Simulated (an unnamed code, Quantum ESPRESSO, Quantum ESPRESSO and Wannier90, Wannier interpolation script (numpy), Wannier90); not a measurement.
**Berry curvature and Hall response of Fe4N**

How large a transverse current does the Berry curvature of Fe4N drive, and how does it follow the filling?

Main program and level: Quantum ESPRESSO and Wannier90; PBE, plane waves, spinors with spin–orbit coupling; Wannier interpolation.

### 1. The structure

The structure is cubic, space group Pm-3m (No. 221). Conventional cell: a = 3.674 Å, b = 3.674 Å, c = 3.674 Å, α = 90.00°, β = 90.00°, γ = 90.00°. Nearest to Fe lie 2 N at 1.84 Å. Nearest to Fe lie 12 Fe at 2.60 Å. Nearest to N lie 6 Fe at 1.84 Å. Farther neighbours and most contacts between anions are not listed.

The cell is taken from the Materials Project. The cell comes from a database of computed structures and need not be a phase that has been made.

### 2. Self-consistent run

Without spin–orbit coupling the anomalous Hall conductivity of a collinear magnet vanishes, so the run uses two-component states. It also sets the energy scale for the windows of the Wannier step. With the coupling on, the direction of the moments lowers the symmetry and decides which components may be finite.

Starting order: parallel moments, majority spin along (0.58, 0.58, 0.58).

File scf.in:

```
&control
  calculation = 'scf', prefix = 'w', outdir = './tmp', pseudo_dir = './pseudo'
/
&system
  ibrav = 0, nat = 5, ntyp = 2
  ecutwfc = 77
  occupations = 'smearing', smearing = 'fd', degauss = 0.003675
  nbnd = 115
  noncolin = .true., lspinorb = .true.
  starting_magnetization(1) = 0.262, angle1(1) = 54.7356, angle2(1) = 45.0000
/
&electrons
  conv_thr = 1e-09, mixing_beta = 0.4, mixing_mode = 'plain', electron_maxstep = 100
/
CELL_PARAMETERS angstrom
 3.67367300 0.00000000 0.00000000
 0.00000000 3.67367300 0.00000000
 0.00000000 0.00000000 3.67367300
ATOMIC_SPECIES
 Fe 1.0 Fe.upf
 N 1.0 N.upf
ATOMIC_POSITIONS crystal
 Fe 0.00000000 0.50000000 0.50000000
 Fe 0.50000000 0.50000000 0.00000000
 Fe 0.50000000 0.00000000 0.50000000
 Fe 0.00000000 0.00000000 0.00000000
 N 0.50000000 0.50000000 0.50000000
K_POINTS automatic
 6 6 6 0 0 0
```

Launch:

```bash
OMP_NUM_THREADS=1 mpirun -n 4 pw.x -nk 4 -in scf.in > scf.out
```

What it wrote:

```text
[excerpt: banner, timings and solver notes left out]
Program PWSCF v.7.5 starts
     bravais-lattice index     =            0
     lattice parameter (alat)  =       6.9422  a.u.
     unit-cell volume          =     334.5785 (a.u.)^3
     number of atoms/cell      =            5
     number of atomic types    =            2
     number of electrons       =        69.00
     number of Kohn-Sham states=          115
     kinetic-energy cutoff     =      77.0000  Ry
     charge density cutoff     =     308.0000  Ry
     scf convergence threshold =      1.0E-09
     mixing beta               =       0.4000
     number of iterations used =            8  plain     mixing
     Exchange-correlation= PBE
                           (   1   4   3   4   0   0   0)
     Noncollinear calculation with spin-orbit
     celldm(1)=   6.942236  celldm(2)=   0.000000  celldm(3)=   0.000000
     celldm(4)=   0.000000  celldm(5)=   0.000000  celldm(6)=   0.000000
     crystal axes: (cart. coord. in units of alat)
               a(1) = (   1.000000   0.000000   0.000000 )
               a(2) = (   0.000000   1.000000   0.000000 )
               a(3) = (   0.000000   0.000000   1.000000 )
     reciprocal axes: (cart. coord. in units 2 pi/alat)
               b(1) = (  1.000000  0.000000  0.000000 )
               b(2) = (  0.000000  1.000000  0.000000 )
               b(3) = (  0.000000  0.000000  1.000000 )
     PseudoPot. # 1 for Fe read from file:
     ./pseudo/Fe.upf
     Pseudo is Norm-conserving + core correction, Zval = 16.0
     Generated using ONCVPSP code by D. R. Hamann
     PseudoPot. # 2 for N  read from file:
     ./pseudo/N.upf
     Pseudo is Norm-conserving + core correction, Zval =  5.0
     Generated using ONCVPSP code by D. R. Hamann
     atomic species   valence    mass     pseudopotential
     Fe               16.00     1.00000     Fe( 1.00)
     N                 5.00     1.00000     N ( 1.00)
     12 Sym. Ops., with inversion, found
   Cartesian axes
     site n.     atom                  positions (alat units)
         1        Fe     tau(   1) = (   0.0000000   0.5000000   0.5000000  )
         2        Fe     tau(   2) = (   0.5000000   0.5000000   0.0000000  )
         3        Fe     tau(   3) = (   0.5000000   0.0000000   0.5000000  )
         4        Fe     tau(   4) = (   0.0000000   0.0000000   0.0000000  )
         5        N      tau(   5) = (   0.5000000   0.5000000   0.5000000  )
     number of k points=    32  Fermi-Dirac smearing, width (Ry)=  0.0037
[... cut ...]
    27.7298  28.6217  28.6332  28.6339  29.5189  29.5201  33.3053  33.7284
    34.8964  34.8998  35.3728  35.3753  37.4978  37.8473  37.8563  38.0099
    38.2109  38.2147  38.3846  38.5729  38.6707  38.6725  39.1019  39.2638
    39.2728  39.3974  41.9195
          k =-0.3333-0.5000 0.3333 (  3818 PWs)   bands (ev):
   -69.5210 -69.2029 -69.1983 -69.1937 -66.8530 -66.8481 -66.8431 -66.3248
   -36.3296 -36.1695 -36.0678 -36.0335 -35.8873 -35.6457 -35.5809 -35.5428
   -35.1586 -34.8645 -34.8315 -34.7811 -33.4617 -33.2731 -33.2559 -32.7922
   -32.7453 -32.7015 -32.6304 -32.3390 -32.3133 -32.2337 -32.1579 -31.8132
     2.4035   2.5536  10.0122  10.3979  10.5278  10.5663  10.9937  11.0883
    14.1814  14.9120  15.0225  15.1984  15.2369  15.7973  16.1296  16.1886
    16.2822  16.4351  16.4758  16.4945  16.6416  16.7064  16.7358  17.1122
    17.5161  17.6612  17.7329  17.7525  17.7782  17.8523  18.1432  18.1560
    18.2645  18.3548  18.3868  18.8244  18.8761  18.9335  19.0215  20.1972
    20.4487  20.5697  20.5885  20.7875  20.8085  20.9530  21.0794  21.0915
    22.0115  22.2819  22.4738  22.7760  23.7052  23.9355  25.8878  27.1861
    27.2254  28.0297  28.5911  29.2211  29.4777  30.1685  32.6149  32.9793
    35.5051  35.8298  36.7324  36.9040  37.0199  37.2617  37.5179  37.7697
    37.9906  38.2615  38.2972  38.7280  38.9133  39.2087  40.3737  40.4180
    40.6748  40.7337  40.9289
     the Fermi energy is    19.1060 ev
!    total energy              =   -1023.31088684 Ry
     estimated scf accuracy    <          6.0E-10 Ry
     smearing contrib. (-TS)   =      -0.00330749 Ry
     internal energy E=F+TS    =   -1023.30757935 Ry
     The total energy is F=E-TS. E is the sum of the following terms:
     one-electron contribution =    -416.92506942 Ry
     hartree contribution      =     253.99255716 Ry
     xc contribution           =    -148.76160779 Ry
     ewald contribution        =    -711.61345931 Ry
     total magnetization       =     5.37     5.37     5.37 Bohr mag/cell
     absolute magnetization    =     9.68 Bohr mag/cell
     convergence has been achieved in  15 iterations
     XML data file, charge density, pseudopotentials, collected wavefunctions
     Called by init_run:
     Called by electrons:
     Called by c_bands:
     Called by *egterg:
     Called by h_psi:
                                        0.00s GPU  (     407 calls)
     General routines
     Parallel routines
=------------------------------------------------------------------------------=
   JOB DONE.
=------------------------------------------------------------------------------=
=------------------------------------------------------------------------------=
   JOB DONE.
=------------------------------------------------------------------------------=
```

Run time: 3.4 min. Hardware: 4 MPI ranks of Arm Neoverse V1, shared host.

This step gave:

```yaml
fermi_energy: 19.11 eV
magnetization: 5.37, 5.37, 5.37 μB
absolute_magnetization: 9.68 μB
```

Spin moment in the sphere by atom:

| atom | x (μB) | y (μB) | z (μB) | size |
| --- | --- | --- | --- | --- |
| Fe1 | 1.14 | 1.14 | 1.14 | 1.97 |
| Fe2 | 1.14 | 1.14 | 1.14 | 1.97 |
| Fe3 | 1.14 | 1.14 | 1.14 | 1.97 |
| Fe4 | 1.54 | 1.54 | 1.54 | 2.67 |
| N5 | 0.02 | 0.02 | 0.02 | 0.03 |

The run ends ferromagnetic, in the typed pattern.

### 3. States along a path

A path that lies mostly off the mesh serves as the test of the interpolation.

File bands.in:

```
&control
  calculation = 'bands', prefix = 'w', outdir = './tmp', pseudo_dir = './pseudo', verbosity = 'low'
/
&system
  ibrav = 0, nat = 5, ntyp = 2
  ecutwfc = 77
  occupations = 'smearing', smearing = 'fd', degauss = 0.003675
  nbnd = 115
  noncolin = .true., lspinorb = .true.
  starting_magnetization(1) = 0.262, angle1(1) = 54.7356, angle2(1) = 45.0000
/
&electrons
  conv_thr = 1e-09, mixing_beta = 0.4, mixing_mode = 'plain', electron_maxstep = 100, diago_full_acc = .true.
/
CELL_PARAMETERS angstrom
 3.67367300 0.00000000 0.00000000
 0.00000000 3.67367300 0.00000000
 0.00000000 0.00000000 3.67367300
ATOMIC_SPECIES
 Fe 1.0 Fe.upf
 N 1.0 N.upf
ATOMIC_POSITIONS crystal
 Fe 0.00000000 0.50000000 0.50000000
 Fe 0.50000000 0.50000000 0.00000000
 Fe 0.50000000 0.00000000 0.50000000
 Fe 0.00000000 0.00000000 0.00000000
 N 0.50000000 0.50000000 0.50000000
K_POINTS crystal_b
6
 0.00000000 0.00000000 0.00000000 10
 0.00000000 0.50000000 0.00000000 10
 0.50000000 0.50000000 0.00000000 10
 0.00000000 0.00000000 0.00000000 10
 0.50000000 0.50000000 0.50000000 10
 0.00000000 0.50000000 0.00000000 10
```

Launch:

```bash
OMP_NUM_THREADS=1 mpirun -n 4 pw.x -nk 4 -in bands.in > bands.out
```

What it wrote:

```text
[excerpt: banner, timings and solver notes left out]
[banner, memory and clock lines left out]
     bravais-lattice index     =            0
     lattice parameter (alat)  =       6.9422  a.u.
     unit-cell volume          =     334.5785 (a.u.)^3
     number of atoms/cell      =            5
     number of atomic types    =            2
     number of electrons       =        69.00
     number of Kohn-Sham states=          115
     kinetic-energy cutoff     =      77.0000  Ry
     charge density cutoff     =     308.0000  Ry
     Exchange-correlation= PBE
[...]
18.4149  18.4390  18.4635  18.8831  19.2115  19.2135  19.2455  19.5112
    19.5461  19.9065  20.0859  20.5315  20.5630  20.7874  20.9547  21.3595
    21.9631  22.9229  23.3992  24.2840  25.9615  26.0165  26.9128  26.9586
    28.1847  28.4962  29.1618  29.3504  29.5889  29.6020  30.2387  30.2514
    32.6801  33.4788  33.5010  33.9339  36.0260  36.1072  36.6519  36.6736
    36.7537  37.3247  37.5284  38.1238  40.2128  40.6557  41.0318  41.1521
    41.5542  41.6094  41.9881
     XML data file, pseudopotentials, collected wavefunctions
                                        0.00s GPU  (     486 calls)
                                        0.00s GPU  (     486 calls)
```

Elapsed: 3.1 min, on 4 MPI ranks.

### 4. Non-self-consistent run

This interface needs every point of a uniform mesh, without symmetry, and many empty states for the outer window.

File nscf.in:

```
&control
  calculation = 'nscf', prefix = 'w', outdir = './tmp', pseudo_dir = './pseudo', verbosity = 'low'
/
&system
  ibrav = 0, nat = 5, ntyp = 2
  ecutwfc = 77
  occupations = 'smearing', smearing = 'fd', degauss = 0.003675
  nbnd = 194
  noncolin = .true., lspinorb = .true.
  starting_magnetization(1) = 0.262, angle1(1) = 54.7356, angle2(1) = 45.0000
  nosym = .true., noinv = .true.
/
&electrons
  conv_thr = 1e-09, mixing_beta = 0.4, mixing_mode = 'plain', electron_maxstep = 100, diago_full_acc = .true.
/
CELL_PARAMETERS angstrom
 3.67367300 0.00000000 0.00000000
 0.00000000 3.67367300 0.00000000
 0.00000000 0.00000000 3.67367300
ATOMIC_SPECIES
 Fe 1.0 Fe.upf
 N 1.0 N.upf
ATOMIC_POSITIONS crystal
 Fe 0.00000000 0.50000000 0.50000000
 Fe 0.50000000 0.50000000 0.00000000
 Fe 0.50000000 0.00000000 0.50000000
 Fe 0.00000000 0.00000000 0.00000000
 N 0.50000000 0.50000000 0.50000000
K_POINTS crystal
64
 0.0000000000 0.0000000000 0.0000000000 0.01562500
 0.0000000000 0.0000000000 0.2500000000 0.01562500
 0.0000000000 0.0000000000 0.5000000000 0.01562500
 ... (the rest of the uniform mesh)
```

Launch:

```bash
OMP_NUM_THREADS=1 mpirun -n 4 pw.x -nk 4 -in nscf.in > nscf.out
```

What it wrote:

```text
[excerpt: banner, timings and solver notes left out]
[banner, memory and clock lines left out]
     bravais-lattice index     =            0
     lattice parameter (alat)  =       6.9422  a.u.
     unit-cell volume          =     334.5785 (a.u.)^3
     number of atoms/cell      =            5
     number of atomic types    =            2
     number of electrons       =        69.00
     number of Kohn-Sham states=          194
     kinetic-energy cutoff     =      77.0000  Ry
     charge density cutoff     =     308.0000  Ry
[...]
61.5414  62.0676  63.6246  63.6758  64.1194  64.1730  64.8477  65.3802
    65.5146  65.6616  65.7342  65.8983  66.3775  66.3968  66.4219  66.4449
    66.8445  66.8889  69.4363  69.7865  69.9673  69.9811  70.4103  70.4215
    71.0720  71.0986  71.4258  71.5487  71.9075  71.9242  71.9288  72.4324
    72.8648  72.8733
     the Fermi energy is    19.0966 ev
     (compare with:    19.1060 eV, computed in scf)
     XML data file, pseudopotentials, collected wavefunctions
                                        0.00s GPU  (     790 calls)
                                        0.00s GPU  (     790 calls)
```

Run time: 10 min. Hardware: 4 MPI ranks; 40 min of CPU time.

### 5. Overlaps, projections and spin matrices

Overlaps between neighbouring points give spreads and the position operator; the spin matrices serve the spin current.

File pw2wan.in:

```
&inputpp
  outdir = './tmp', prefix = 'w', seedname = 'w'
  write_mmn = .true., write_amn = .true., write_spn = .true., spn_formatted = .true.
/
```

Launch:

```bash
OMP_NUM_THREADS=1 mpirun -n 4 pw2wannier90.x -in pw2wan.in > pw2wannier90.out
```

What it wrote:

```text
[excerpt: banner, timings and solver notes left out]
[banner, memory and clock lines left out]
     Reading nscf_save data
     ./tmp/w.save/
     IMPORTANT: XC functional enforced from input :
     Exchange-correlation= PBE
                           (   1   4   3   4   0   0   0)
     Any further DFT definition will be discarded
     Please, verify this is what you really want
     Reading collected, re-writing distributed wavefunctions
      Spin CASE ( non-collinear )
  Wannier mode is: standalone
  -----------------
  *** Reading nnkp
  -----------------
[...]
0.000000    0.500000    0.500000  1  1  1    1.000000
[... cut ...]
  *** Compute  A projections
  Number of local k points =       64
  AMN calculated
  ---------------
  *** Compute  M
  ---------------
  Number of local k points =       64
  MMN calculated
  ------------------
  *** Compute  Spin
  ------------------
  Number of local k points =       64
  SPIN calculated
  *** Orbital terms are not computed
  *** SHC terms are not computed
  ----------------
  *** Write bands
  ----------------
  *** Plot info is not printed
  *** Parity info is not printed
  ------------
  *** Stop pp
  ------------
     Internal routines:
     Internal routines:
```

It took 90 s on 4 MPI ranks.

### 6. Wannier90

Wannier90 first disentangles the subspace, then fixes the gauge.

File w.win:

```
num_wann = 80
num_bands = 162
exclude_bands = 1-32
dis_win_max = 71.98
dis_froz_max = 22.11
dis_num_iter = 200
dis_conv_tol = 1e-7
dis_mix_ratio = 0.8
num_iter = 200
conv_tol = 1e-6
conv_window = 4
num_print_cycles = 50
guiding_centres = true
spinors = true
spn_formatted = true
write_u_matrices = true
begin projections
f=0.000000,0.500000,0.500000:s;p;d
f=0.500000,0.500000,0.000000:s;p;d
f=0.500000,0.000000,0.500000:s;p;d
f=0.000000,0.000000,0.000000:s;p;d
f=0.500000,0.500000,0.500000:s;p
end projections
begin unit_cell_cart
ang
 3.67367300 0.00000000 0.00000000
 0.00000000 3.67367300 0.00000000
 0.00000000 0.00000000 3.67367300
end unit_cell_cart
begin atoms_frac
Fe 0.00000000 0.50000000 0.50000000
Fe 0.50000000 0.50000000 0.00000000
Fe 0.50000000 0.00000000 0.50000000
Fe 0.00000000 0.00000000 0.00000000
N 0.50000000 0.50000000 0.50000000
end atoms_frac
mp_grid = 4 4 4
begin kpoints
 0.0000000000 0.0000000000 0.0000000000
 0.0000000000 0.0000000000 0.2500000000
 0.0000000000 0.0000000000 0.5000000000
 ... (the rest of the uniform mesh)
end kpoints
```

Launch:

```bash
OMP_NUM_THREADS=1 mpirun -n 4 wannier90.x w > wannier90.out
```

What it wrote:

```text
[excerpt: banners, tables of k-points and intermediate centres left out]
                                    SYSTEM
                                    ------
                              Lattice Vectors (Ang)
                    a_1     3.673673   0.000000   0.000000
                    a_2     0.000000   3.673673   0.000000
                    a_3     0.000000   0.000000   3.673673
                   Unit Cell Volume:      49.57943  (Ang^3)
                        Reciprocal-Space Vectors (Ang^-1)
                    b_1     1.710328   0.000000   0.000000
                    b_2     0.000000   1.710328   0.000000
                    b_3     0.000000   0.000000   1.710328
 *----------------------------------------------------------------------------*
 |   Site       Fractional Coordinate          Cartesian Coordinate (Ang)     |
 +----------------------------------------------------------------------------+
 | fe   1   0.00000   0.50000   0.50000   |    0.00000   1.83684   1.83684    |
 | fe   2   0.50000   0.50000   0.00000   |    1.83684   1.83684   0.00000    |
 | fe   3   0.50000   0.00000   0.50000   |    1.83684   0.00000   1.83684    |
 | fe   4   0.00000   0.00000   0.00000   |    0.00000   0.00000   0.00000    |
 | n    1   0.50000   0.50000   0.50000   |    1.83684   1.83684   1.83684    |
 *----------------------------------------------------------------------------*
                                ------------
                                K-POINT GRID
                                ------------
             Grid size =  4 x  4 x  4      Total points =   64
 *---------------------------------- MAIN ------------------------------------*
[... cut ...]
  WF centre and spread   48  (  1.841671,  0.000896,  1.871843 )     0.52426062
  WF centre and spread   49  (  1.834680,  0.084900,  1.864766 )     0.52756534
  WF centre and spread   50  (  1.836533,  0.021786,  1.868485 )     0.52398869
  WF centre and spread   51  (  1.720393, -0.068446,  1.835799 )     0.58283882
  WF centre and spread   52  (  1.838575, -0.392852,  1.802807 )     0.73674329
  WF centre and spread   53  (  1.982961,  0.080573,  1.833329 )     0.60434060
  WF centre and spread   54  (  1.846951,  0.071164,  1.834092 )     0.54123157
  WF centre and spread   55  ( -0.056830,  0.191565,  0.556915 )     0.78081304
  WF centre and spread   56  (  0.034332, -0.582698, -0.050150 )     0.75908373
  WF centre and spread   57  ( -0.042311,  0.121781, -0.589332 )     0.77201590
  WF centre and spread   58  (  0.019846, -0.042522,  0.602771 )     0.76789354
  WF centre and spread   59  (  0.608885,  0.024991,  0.018606 )     0.78282039
  WF centre and spread   60  ( -0.604837, -0.013049,  0.002326 )     0.76674583
  WF centre and spread   61  ( -0.033706, -0.606741,  0.052406 )     0.78903352
  WF centre and spread   62  (  0.008628,  0.597919, -0.003923 )     0.76218690
  WF centre and spread   63  ( -0.063818,  0.379819, -0.003193 )     0.69382645
  WF centre and spread   64  ( -0.008422,  0.015541, -0.580568 )     0.75620613
  WF centre and spread   65  (  0.045366,  0.000482, -0.011646 )     0.49118359
  WF centre and spread   66  ( -0.007335, -0.000138,  0.009610 )     0.51528452
  WF centre and spread   67  ( -0.001645, -0.100516, -0.031453 )     0.53737011
  WF centre and spread   68  ( -0.000425,  0.015343,  0.037005 )     0.52161200
  WF centre and spread   69  ( -0.512689, -0.027151,  0.003987 )     0.72920925
  WF centre and spread   70  (  0.583055,  0.012686, -0.015220 )     0.75738179
  WF centre and spread   71  (  0.061598,  0.007334,  0.001063 )     0.50032185
  WF centre and spread   72  ( -0.026872, -0.000886, -0.000460 )     0.51793264
  WF centre and spread   73  (  1.700807,  1.781406,  1.617260 )     0.39825314
  WF centre and spread   74  (  1.633920,  1.940742,  1.857342 )     0.40318468
  WF centre and spread   75  (  1.826414,  1.832547,  2.065519 )     0.41621143
  WF centre and spread   76  (  1.836702,  1.836904,  1.814727 )     0.45400433
  WF centre and spread   77  (  1.984931,  1.835190,  1.830600 )     0.44674370
  WF centre and spread   78  (  2.044394,  1.842891,  1.838042 )     0.41345317
  WF centre and spread   79  (  1.836105,  1.899036,  1.835796 )     0.46332554
  WF centre and spread   80  (  1.833766,  1.725699,  1.837183 )     0.44294896
  Sum of centres and spreads ( 80.821251, 80.835855, 80.833084 )    53.25639462
         Spreads (Ang^2)       Omega I      =    41.092181448
        ================       Omega D      =     0.002164426
                               Omega OD     =    12.162048751
    Final Spread (Ang^2)       Omega Total  =    53.256394625
 Writing checkpoint file w.chk... done
 *---------------------------------------------------------------------------*
 |                               PLOTTING                                    |
 *---------------------------------------------------------------------------*
 *===========================================================================*
 *===========================================================================*
 All done: wannier90 exiting
```

Numbers from this step:

- gauge-invariant spread: 41.09 Å²
- diagonal spread: 0.002164 Å²
- off-diagonal spread: 12.16 Å²
- total spread: 53.26 Å²

[end of part 1 of 3]

[Logs and program files are shortened in this print: banners, set-up blocks, solver, clock and traceback lines can be left out without a mark of their own.]

[Logs are printed without paths, hosts, clocks, repeated set-up lines and the standing remarks that a program may print on its own settings, such as how far it seeks lower states.]

[Hosts, paths, dates, database ids (printed as entryN), source tags and the programs' standing remarks are cut or masked in the printed files.]

[Where a cell is said to come from a database of computed structures, the database is the Materials Project.]

[Lattice constants of own cells that a recipe calls measured were typed without a cited source.]
